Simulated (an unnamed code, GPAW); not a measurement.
# Polarisability and absorbance of two-dimensional AsN (model structure), part 2 of 2

A sheet has no bulk dielectric constant, so the results for AsN (model structure) are given per area. The cell was made here by substitution or stacking, whether or not such a phase is known. The cell is first relaxed with the unnamed code.

GPAW 26.7.0; DFT, revPBE, plane-wave PAW (GPAW data sets), scalar-relativistic, RPA, optical limit.

So far: Set-up; Relaxation.

### Step 3. Ground state

First the ground state: is it a metal or has it a gap?

This step: DFT, revPBE, plane-wave PAW (GPAW data sets), scalar-relativistic, ground state (GPAW 26.7.0).

The cell differs from the one that the last finished run ended in (c 27.888 → 18.386 Å).

The input, gs.py:

```python
from ase import Atoms
from ase.dft.bandgap import bandgap
from gpaw import GPAW, PW, FermiDirac

atoms = Atoms(['As', 'As', 'N', 'N'],
              cell=[[4.067200642800, 0.000000000000, 0.000000000000],
                    [0.000000000000, 2.964047962400, 0.000000000000],
                    [0.000000000000, 0.000000000000, 18.386144490000]],
              scaled_positions=[[0.716419436800, 0.500000000000, 0.562446194900],
                                [0.410923163200, 0.500000000000, 0.437553805100],
                                [0.007531157200, 0.000000000000, 0.537323440300],
                                [0.119811442800, 1.000000000000, 0.462676559700]],
              pbc=[True, True, False])
atoms.calc = GPAW(mode=PW(400), xc='revPBE', kpts={'size': (6, 8, 1), 'gamma': True},
                  occupations=FermiDirac(0.05), maxiter=150, txt='gs.txt')
print('energy (eV)', atoms.get_potential_energy())
print('Fermi level (eV)', atoms.calc.get_fermi_level())
print('valence electrons', atoms.calc.get_number_of_electrons())
print('gap (eV)', bandgap(atoms.calc, output=None)[0])
print('direct gap (eV)', bandgap(atoms.calc, direct=True, output=None)[0])
atoms.calc.write('gs.gpw')
```

The run is started by

```console
OMP_NUM_THREADS=1 python gs.py
```

Numbers of over 12 decimals in the logs are rounded to 6 here.

The log of the run:

```text
__  _  _
 | _ |_)|_||  |
 |__||  | ||/\| - 26.7.0

Versions:
  Python: 3.12.14
  ASE:    3.29.0
  Numpy:  2.5.5
  Scipy:  1.18.1
  Libxc:  7.0.0

Input parameters:
  mode=PW(ecut=400.0),
  kpts=MonkhorstPack(size=(6, 8, 1), gamma=True),
  maxiter=150,
  occupations=Occupations(name='fermi-dirac', width=0.05, fixmagmom=False),
  xc=XC(name='revPBE')

Diagonalizing LCAO Hamiltonian
Converting LCAO to pw mode
   .---------.
  /|         |
 * |         |
 | |         |
 | |         |
 | |         |
 | |         |
 | |         |
 | |         |
 | |         |
 | |         |
 | |     As  |
 | |         |
 N |         |
 |N|  As     |
 | |         |
 | |         |
 | |         |
 | |         |
 | |         |
 | |         |
 | |         |
 | |         |
 | .---------.
 |/         /
 *---------*

Atoms  # Å, Bohr magnetons
|   | symbol |        x |        y |         z |    initial magnetic moments |
| 0 |     As | 2.913822 | 1.482024 | 10.341217 | ( 0.0000,  0.0000,  0.0000) |
| 1 |     As | 1.671307 | 1.482024 |  8.044927 | ( 0.0000,  0.0000,  0.0000) |
| 2 |      N | 0.030631 | 0.000000 |  9.879306 | ( 0.0000,  0.0000,  0.0000) |
| 3 |      N | 0.487297 | 2.964048 |  8.506838 | ( 0.0000,  0.0000,  0.0000) |

Unit cell  # Å
| periodic |        x |        y |         z |   lengths |    angles |
|      yes | 4.067201 | 0.000000 |  0.000000 |  4.067201 | 90.000000 |
|      yes | 0.000000 | 2.964048 |  0.000000 |  2.964048 | 90.000000 |
|       no | 0.000000 | 0.000000 | 18.386144 | 18.386144 | 90.000000 |

Number of symmetries: 2
Symmetry operations  # r_c * U_cc + t_c -> r_c
|   | kind |            matrix            |
| 0 |  E   |  1, 0, 0,  0, 1, 0,  0, 0, 1 |
| 1 |  σ   |  1, 0, 0,  0,-1, 0,  0, 0, 1 |

BZ-sampling:
  Number of BZ points: 48
  Number of IBZ points: 20

  Monkhorst-Pack size: [6, 8, 1]
  Monkhorst-Pack shift: [0.083333, 0.0625, 0.0]

K-points  # in reciprocal-cell coordinates
|     |                                coordinates |     weight |
|   0 | (  0.00000000,   0.00000000,   0.00000000) | 0.02083333 |
|   1 | (  0.00000000,   0.12500000,   0.00000000) | 0.04166667 |
|   2 | (  0.00000000,   0.25000000,   0.00000000) | 0.04166667 |
|   3 | (  0.00000000,   0.37500000,   0.00000000) | 0.04166667 |
|   4 | (  0.00000000,   0.50000000,   0.00000000) | 0.02083333 |
|   5 | (  0.16666667,   0.00000000,   0.00000000) | 0.04166667 |
|   6 | (  0.16666667,   0.12500000,   0.00000000) | 0.08333333 |
|   7 | (  0.16666667,   0.25000000,   0.00000000) | 0.08333333 |
|   8 | (  0.16666667,   0.37500000,   0.00000000) | 0.08333333 |
|   9 | (  0.16666667,   0.50000000,   0.00000000) | 0.04166667 |
| ... |                                            |            |
|  19 | (  0.50000000,   0.50000000,   0.00000000) | 0.02083333 |

Plane wave coefficients: 4086
Cutoff: 400.0 eV

Spin-components: 1 (collinear spins)
Bands:           16
Projectors:      20
Spin-degeneracy: 2
Datatype:        complex128

Parallelization:
  kpt:    1
  domain: 1
  band:   1

Density:
  Valence electrons: 20.0
  Components: 1
  Grid points: [20 14 90]
  Charge: 0.0  # |e|

Potential:
  Grid points: [20 14 90]

species:
  As:
    name:    Arsenic
    id:
    Z:       33.0
    valence: 5
    core:    28
    charge:  0.0  # [|e|]
    compensation charges:
      type: gauss
      rc: 0.33  # [Å]
      lmax: 2
    cutoffs:
      filter: 1.87  # [Å]
      core: 2.96  # [Å]
    projectors
    | kind |    occ | energy [eV] | rcut [Å] |
    |   4s |  2.000 |     -14.425 |    1.058 |
    |   4p |  3.000 |      -5.155 |    1.058 |
    |    s |        |      12.786 |    1.058 |
    |    p |        |      22.056 |    1.058 |
    |    d |        |       0.000 |    1.058 |

    Using partial waves for As as LCAO basis

  N:
    name:    Nitrogen
    id:
    Z:       7.0
    valence: 5
    core:    2
    charge:  0.0  # [|e|]
    compensation charges:
      type: gauss
      rc: 0.18  # [Å]
      lmax: 2
    cutoffs:
      filter: 1.11  # [Å]
      core: 0.96  # [Å]
    projectors
    | kind |    occ | energy [eV] | rcut [Å] |
    |   2s |  2.000 |     -18.619 |    0.603 |
    |   2p |  3.000 |      -7.035 |    0.529 |
    |    s |        |       8.592 |    0.603 |
    |    p |        |      20.177 |    0.529 |
    |    d |        |       0.000 |    0.577 |

    Using partial waves for N as LCAO basis

Reference energy: -125981.268246  # eV

eigensolver:
  PPCG
  Converge bands: occupied
  niter=2

density mixing:
  MSR1-Mixer
  Pratt-step length: 0.05
  Maximum mixing coefficient: 0.75
  Old densities: 10
  SVD Regularization: 0.005
  Good broyden scale: 1.0
  Trust region scale: 1.0
  Backstep threshold: 4.0
  History deletion threshold: 6.0
  Fourier metric: weight=20.0, sigma=0.015

occupation numbers:
  Fermi-Dirac:
    width: 0.0500  # eV

poisson solver:
  ecut: 3200.0  # eV

xc functional:
  name: revPBE with 2 nearest neighbor stencil

convergence criteria:
- Maximum [total energy] change in last 3 cyles: 0.0005 eV / valence electron
- Maximum integral of absolute [dens]ity change: 0.0001 electrons / valence electron
- Maximum integral of absolute [eigenst]ate change: 4e-08 eV^2 / valence electron
maximum number of iterations: 150

SCF iterations
|iter     |      energy | eigst |  dens |
|iter:   1||  -19.775597 | -0.11 |       |
|iter:   2||  -19.487957 | -1.83 | -0.84 |
|iter:   3||  -18.760558 | -1.35 | -0.89 |
|iter:   4||  -18.746511 | -2.63 | -1.33 |
|iter:   5||  -18.738265 | -2.87 | -1.70 |
|iter:   6||  -18.738264c| -4.29 | -2.47 |
|iter:   7||  -18.738334c| -5.05 | -3.02 |
|iter:   8||  -18.738290c| -5.47 | -3.19 |
|iter:   9||  -18.738294c| -6.61 | -3.57 |
|iter:  10||  -18.738294c| -7.87c| -4.36c|

Converged in 10 steps
Energy contributions relative to reference atoms: (reference = -125981.268246)

Energy contributions:
  Kinetic:          13.557833
  Coulomb:         -10.460285
  Zero:             -0.074049
  External:          0.000000
  Xc:              -21.761724
  Entropy:          -0.000139
  Spinorbit:         0.000000
  ----------------------------
  Free energy:     -18.738364
  Extrapolated:    -18.738294

dipole moment: (-11.366280, -14.870872, -0.000044)  # |e|*Ang

Fermi level: -1.408
Eigenvalues  # (at kpt = [0.000, 0.000, 0.000])
| band index |      eig [eV] | occ [0-2] |
|          0 |       -22.184 |     2.000 |
|        ... |               |           |
|          2 |       -13.381 |     2.000 |
|          3 |        -8.063 |     2.000 |
|          4 |        -7.722 |     2.000 |
|          5 |        -7.276 |     2.000 |
|          6 |        -7.062 |     2.000 |
|          7 |        -3.946 |     2.000 |
|          8 |        -3.547 |     2.000 |
|          9 |        -1.763 |     1.998 |
|         10 |        -0.338 |     0.000 |
|         11 |         0.948 |     0.000 |
|         12 |         1.618 |     0.000 |
|         13 |         2.465 |     0.000 |
|         14 |         2.985 |     0.000 |
|         15 |         3.449 |     0.000 |

Gap: 0.629 eV
Transition (v -> c):
  (s=0, k=1, n=9, [0.00, 0.12, 0.00]) -> (s=0, k=9, n=10, [0.17, 0.50, 0.00])
Direct/indirect transitions are different
Direct gap: 1.425 eV
Transition at: (s=0, k=0, n=9, [0.00, 0.00, 0.00])
vacuum-level: 3.056  # V

--- standard output ---
energy (eV) -18.738294
Fermi level (eV) -1.407941
valence electrons 20.0
gap (eV) 0.628528
direct gap (eV) 1.424505
```

Numbers from this step:

```
energy                 : -18.74 eV
Fermi energy           : -1.408 eV
gap on the k-mesh      : 0.6285 eV
direct gap on the mesh : 1.425 eV
electrons              : 20
```

There is a gap, 0.63 eV on this mesh (points off the mesh can give less), so no carriers' term is needed.

### Step 4. Bands for the response

At the fixed density, many empty bands are solved on the mesh of the response, since the spectrum sums over them.

This step: DFT, revPBE, plane-wave PAW (GPAW data sets), scalar-relativistic, bands at fixed density (GPAW 26.7.0).

The input, nscf.py:

```python
from ase.dft.bandgap import bandgap
from gpaw import GPAW, FermiDirac

calc = GPAW('gs.gpw').fixed_density(kpts={'size': (18, 24, 1), 'gamma': True}, nbands=57, convergence={'bands': 51},
                                    occupations=FermiDirac(0.001), txt='nscf.txt')
print('gap (eV)', bandgap(calc, output=None)[0])
print('direct gap (eV)', bandgap(calc, direct=True, output=None)[0])
print('top band over the Fermi level (eV)', min(calc.get_eigenvalues(kpt=k)[50] for k in range(len(calc.get_ibz_k_points()))) - calc.get_fermi_level())
calc.write('full.gpw', mode='all')
```

The run is started by

```console
OMP_NUM_THREADS=1 python nscf.py
```

The log of the run:

```text
Diagonalizing LCAO Hamiltonian
Converting LCAO to pw mode
convergence criteria:
- Maximum integral of absolute [eigenst]ate change: 4e-08 eV^2 / valence electron
maximum number of iterations: 150

SCF iterations
|iter     |      energy | eigst |  dens |
|iter:   1||             | +3.56 |       |
|iter:   2||             | +2.21 |       |
|iter:   3||             | +1.15 |       |
|iter:   4||             | -0.10 |       |
|iter:   5||             | -1.20 |       |
|iter:   6||             | -2.11 |       |
|iter:   7||             | -2.90 |       |
|iter:   8||             | -3.65 |       |
|iter:   9||             | -4.31 |       |
|iter:  10||             | -4.93 |       |
|iter:  11||             | -5.48 |       |
|iter:  12||             | -5.97 |       |
|iter:  13||             | -6.43 |       |
|iter:  14||             | -6.84 |       |
|iter:  15||             | -7.24 |       |
|iter:  16||             | -7.62c|       |
SCF steps: 16
  __  _  _
 | _ |_)|_||  |
 |__||  | ||/\| - 26.7.0

Versions:
  Python: 3.12.14
  ASE:    3.29.0
  Numpy:  2.5.5
  Scipy:  1.18.1
  Libxc:  7.0.0

Input parameters:
  mode=PW(ecut=400.0),
  convergence={'bands': 51},
  gpts=array([20, 14, 90]),
  kpts=MonkhorstPack(size=(18, 24, 1), gamma=True),
  maxiter=150,
  nbands=57,
  occupations=Occupations(name='fermi-dirac', width=0.001, fixmagmom=False),
  parallel={},
  xc=XC(name='revPBE')

--- standard output ---
gap (eV) 0.628528
direct gap (eV) 1.424505
top band over the Fermi level (eV) 18.112088
```

### Step 5. Dielectric function, RPA

Transitions between filled and empty bands, summed over the zone, give the optical response, so mesh, band count and broadening shape it.

The induced potential is part of this response.

This step: DFT, revPBE, plane-wave PAW (GPAW data sets), scalar-relativistic, RPA, optical limit (GPAW 26.7.0).

The input, df.py:

```python
from gpaw.response.df import DielectricFunction

df = DielectricFunction('full.gpw', frequencies={'type': 'nonlinear', 'domega0': 0.03, 'omega2': 8},
                        ecut=30,
                        eta=0.1,
                        nbands=51,
                        truncation='2D',
                        txt='df.txt')
for direction in ['x', 'y', 'z']:
    df.get_polarizability(xc='RPA', direction=direction, filename=f'df_{direction}.csv')
```

The run is started by

```console
OMP_NUM_THREADS=1 python df.py
```

The log of the run:

```text
Using integrator: PointIntegrator
NonLinearFrequencyDescriptor(from 0.000 to 43.235 eV, 446 points)
Nonperiodic BCs:  [False False  True]
Using integrator: PointIntegrator
NonLinearFrequencyDescriptor(from 0.000 to 43.235 eV, 446 points)
Nonperiodic BCs:  [False False  True]

Calculating chi0 body with:
    Ground state adapter containing:
    Number of spins: 1
    Number of kpoints: 432
    Number of irreducible kpoints: 130
    Number of completely occupied states: 10
    Number of partially occupied states: 10

    Linear response parametrization:
    q_c: [0.0, 0.0, 0.0]
    Number of frequency points: 446
    Planewave cutoff: 30.0
    Number of bands: 51
    Number of planewaves: 85
    Broadening (eta): 0.1

Integrating chi0 body.

Symmetries of q_c:
    Direct symmetries (Uq -> q): 2
    Indirect symmetries (TUq -> q): 2
In total 4 allowed symmetries.

130 groups of equivalent kpoints. 69.907407% reduction.

Integral kind: spectral function

Calculating chi0 optical extensions with:
    Ground state adapter containing:
    Number of spins: 1
    Number of kpoints: 432
    Number of irreducible kpoints: 130
    Number of completely occupied states: 10
    Number of partially occupied states: 10

    Linear response parametrization:
    Number of frequency points: 446
    Planewave cutoff: 30.0
    Number of bands: 51
    Number of planewaves: 85
    Broadening (eta): 0.1
Integrating chi0 head and wings.

Symmetries of q_c:
    Direct symmetries (Uq -> q): 2
    Indirect symmetries (TUq -> q): 2
In total 4 allowed symmetries.

130 groups of equivalent kpoints. 69.907407% reduction.

Integral kind: spectral function wings
```

Numbers from this step:

| Property | Result |
| --- | --- |
| static polarisability along x | 4.077 Å |
| strongest absorbance peak | 5.554 eV |
| peak absorbance | 10.39 % |

Some rows of df_x.csv (energy; Re and Im without local fields; Re and Im with them):

```text
0.000000, 4.576640, 0.000000, 4.076900, 0.000000
0.460735, 4.739720, 0.076732, 4.225576, 0.069918
0.943989, 5.459176, 0.273778, 4.879571, 0.247772
1.451455, 7.194856, 3.628310, 6.542768, 3.186538
1.984998, 3.951284, 4.277501, 3.448652, 4.063742
2.546682, 1.910443, 3.144927, 1.500481, 2.990145
3.138794, 2.241687, 1.958280, 1.495776, 1.785249
3.763875, 2.606402, 3.420896, 2.087831, 2.459413
4.424758, 1.322333, 3.647060, 1.500282, 2.897825
5.124608, 0.787118, 2.791418, 0.852692, 2.528615
5.866977, 0.012914, 2.962754, -0.397512, 2.758238
6.655862, 0.529991, 2.127296, -0.112854, 1.484186
7.495775, -0.325823, 3.008267, 0.103491, 1.922547
8.391833, -0.401164, 2.278924, -0.471655, 1.739080
9.349861, -1.518023, 2.072889, -0.859036, 1.534155
10.376517, -0.805751, 0.995868, -0.389927, 0.747937
11.479449, -0.708725, 0.792090, -0.416678, 0.809295
12.667487, -0.753548, 0.938400, -0.365161, 0.967874
13.950874, -0.722334, 0.698807, -0.479751, 0.797789
15.341572, -0.680623, 0.481337, -0.564094, 0.599779
16.853625, -0.637872, 0.346515, -0.494910, 0.509214
```

The absorbance of the free sheet has structure finer than the step of the table below, so its rows give means over 0.5 eV, whole bins alone (the curve runs from 0 to 18.0 eV). Peaks (eV: height): E ∥ x 2.13: 6.07, 5.56: 10.4, 8.27: 9.22, 9.02: 9.02, 11.03: 7.15, 12.92: 7.53; E ∥ y 1.95: 6.36, 3.02: 7.06, 4.38: 13.3, 5.32: 15.6, 5.92: 10.4, 7.97: 15.4.

Values under the direct gap are tails of Lorentzian lines. Absorbance of the free sheet against photon energy; means over each step:

```csv
photon energy (eV),E ∥ x (%),E ∥ y (%)
0.5,0.0290,0.0169
1.0,0.242,0.0934
1.5,3.18,0.742
2.0,5.12,5.27
2.5,4.71,4.22
3.0,3.91,5.96
3.5,4.59,6.02
4.0,6.48,9.12
4.5,7.55,12.5
5.0,7.55,13.3
5.5,9.58,10.9
6.0,8.39,8.36
6.5,6.31,9.32
7.0,6.45,9.73
7.5,8.03,10.6
8.0,8.60,13.9
8.5,8.15,11.5
9.0,8.74,11.2
9.5,7.11,11.4
10.0,5.28,9.34
10.5,5.09,7.16
11.0,6.71,6.82
11.5,5.70,5.64
12.0,6.18,5.80
12.5,7.34,5.00
13.0,7.19,4.59
13.5,6.79,4.31
14.0,6.52,3.94
14.5,7.05,4.05
15.0,6.22,3.84
15.5,5.65,3.26
16.0,5.21,3.06
16.5,4.70,3.16
17.0,5.05,3.26
17.5,4.35,2.72
```

The Im polarisability per area has structure finer than the step of the table below, so its rows give means over 0.5 eV, whole bins alone (the curve runs from 0 to 18.0 eV). Peaks (eV: height): E ∥ x 1.66: 5.08, 2.10: 4.84, 5.51: 3.28; E ∥ y 1.95: 5.49, 3.02: 3.96, 4.33: 5.57, 5.32: 5.49, 5.92: 3.10, 7.97: 3.62.

Values under the direct gap are tails of Lorentzian lines. The Im polarisability per area by photon energy; means over each step:

```csv
photon energy (eV),E ∥ x (Å),E ∥ y (Å),E ∥ z (Å)
0.5,0.0819,0.0481,2.4e-4
1.0,0.355,0.141,5.3e-4
1.5,3.34,0.740,0.00137
2.0,4.24,4.39,0.00369
2.5,3.12,2.77,0.00527
3.0,2.15,3.33,0.00522
3.5,2.16,2.87,0.00823
4.0,2.72,3.95,0.0176
4.5,2.85,5.05,0.0289
5.0,2.57,4.85,0.0445
5.5,3.03,3.59,0.0733
6.0,2.41,2.40,0.0918
6.5,1.63,2.49,0.0865
7.0,1.55,2.43,0.117
7.5,1.83,2.49,0.120
8.0,1.85,3.20,0.112
8.5,1.65,2.41,0.104
9.0,1.67,2.22,0.114
9.5,1.27,2.14,0.125
10.0,0.877,1.63,0.152
10.5,0.803,1.16,0.194
11.0,1.03,1.05,0.214
11.5,0.827,0.818,0.225
12.0,0.863,0.808,0.210
12.5,0.996,0.664,0.226
13.0,0.938,0.582,0.232
13.5,0.849,0.525,0.253
14.0,0.783,0.461,0.261
14.5,0.823,0.458,0.254
15.0,0.697,0.419,0.247
15.5,0.607,0.342,0.251
16.0,0.542,0.311,0.277
16.5,0.470,0.311,0.271
17.0,0.492,0.312,0.286
17.5,0.409,0.251,0.330
```

Table of Re polarisability per area by photon energy:

```
photon energy (eV)  E ∥ x (Å)  E ∥ y (Å)  E ∥ z (Å)
               0.0       4.08       4.23      0.351
               0.5       4.25       4.34      0.351
               1.0       5.02       4.75      0.353
               1.5       6.21       6.00      0.357
               2.0       3.41       4.18      0.361
               2.5       1.47       3.46      0.365
               3.0       1.05       3.12      0.370
               3.5       1.73       3.39      0.383
               4.0       1.63       3.63      0.394
               4.5       1.19       1.30      0.408
               5.0      0.804       1.16      0.412
               5.5      0.573      -2.28      0.434
               6.0     -0.631     -0.855      0.401
               6.5     -0.319      0.268      0.402
               7.0    0.00445      0.154      0.421
               7.5     0.0976      0.157      0.379
               8.0     -0.174     -0.492      0.377
               8.5     -0.501     -0.909      0.397
               9.0     -0.499     -0.943      0.403
               9.5     -0.933      -1.17      0.427
              10.0     -0.601      -1.64      0.440
              10.5     -0.286      -1.24      0.433
              11.0     -0.295      -1.30      0.423
              11.5     -0.407      -1.12      0.375
              12.0     -0.181      -1.03      0.386
              12.5     -0.338      -1.02      0.391
              13.0     -0.471     -0.880      0.374
              13.5     -0.482     -0.846      0.376
              14.0     -0.479     -0.804      0.380
              14.5     -0.466     -0.708      0.343
              15.0     -0.641     -0.742      0.361
              15.5     -0.535     -0.690      0.380
              16.0     -0.623     -0.639      0.399
              16.5     -0.492     -0.557      0.374
              17.0     -0.524     -0.616      0.434
              17.5     -0.548     -0.579      0.443
              18.0     -0.482     -0.534      0.449
```

### Step 6. What came out

```
static polarisability along x : 4.08 Å
strongest absorbance peak     : 5.55 eV
peak absorbance               : 10.4 %
```

At this level (revPBE, RPA) the AsN sheet has a static in-plane polarisability of 4.08 Å and absorbs 5.0 % of green light at normal incidence (E ∥ x). In the base run the highest peak of the absorbance is 10.4 % of normally incident light, at 5.55 eV (E ∥ x, up to 18 eV). On the mesh the gap is 0.63 eV and the least direct gap 1.42 eV, so on this mesh the band edges lie at different points. Excitons and phonon-assisted transitions are missing; revPBE gaps are as a rule too small, which pulls the onset down and the polarisability up. The sum runs over mesh points, so small or evenly spaced maxima can still be ripples of the mesh. The curves end at 18 eV, about where the summed bands run out. GPAW gives the polarisability directly, with the Coulomb interaction cut off across the sheet.

[Machine, clock and banner lines and Python warnings are left out of the logs.]

[Logs are printed without paths, hosts, clocks, repeated set-up lines and the standing remarks that a program may print on its own settings, such as how far it seeks lower states.]

[Hosts, paths, dates, database ids (printed as entryN), source tags and the programs' standing remarks are cut or masked in the printed files.]
